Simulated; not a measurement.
Consider SiO2 (P3_221), space group P3_221.

It takes space group P3_221 (No. 154, trigonal). Conventional cell: a = 5.022 Å, b = 5.022 Å, c = 5.510 Å, α = 90.00°, β = 90.00°, γ = 120.00°. Nearest to Si lie 4 O at 1.63 Å. Nearest to O lie 2 Si at 1.63 Å. Farther neighbours and most contacts between anions are not listed.

```xyz
9
Lattice="5.0215 0.0000 0.0000 -2.5108 4.3488 0.0000 0.0000 0.0000 5.5103" Properties=species:S:1:pos:R:3 pbc="T T T"
Si    2.3934    0.0000    3.6736
Si   -1.1967    2.0727    1.8368
Si    1.3141    2.2761    0.0000
O     1.4395    1.1116    4.3790
O     3.3391    0.6908    2.5422
O     2.7537    2.5464    0.7054
O     0.2429    1.8024    1.1314
O    -1.0713    3.2372    2.9681
O     0.8284    3.6579    4.8049
```

Level of theory: DFT PBE, scalar-relativistic, plane waves, PAW; PAW set soft_1. Run with cutoff 420 eV, 6×6×4 k-mesh, fixed occupations, PAW set soft 1.

**Question.** Give the static dielectric tensor (ions relaxed, fixed cell) at this level of theory.

With one main axis (trigonal system), two principal values must be equal and the third, along that axis, is free. Polar modes add to the electronic screening, so the static value lies above ε∞ (2.44 on average), here by 2.21. The principal values of the static dielectric tensor (ions relaxed, fixed cell) are 4.56, 4.56 and 4.79.

Static dielectric tensor (ions relaxed, fixed cell):

```
4.56 0.00 0.00
0.00 4.56 0.00
0.00 0.00 4.79
```

Run time: 48 s on 8 threads of Arm Neoverse V1, shared host (DFPT phonons, PBE, SiO2, 9 atoms, k-mesh 6×6×4, cutoff 420 eV).

[Logs are printed without paths, hosts, clocks, repeated set-up lines and the standing remarks that a program may print on its own settings, such as how far it seeks lower states.]

[Hosts, paths, dates, database ids (printed as entryN), source tags and the programs' standing remarks are cut or masked in the printed files.]
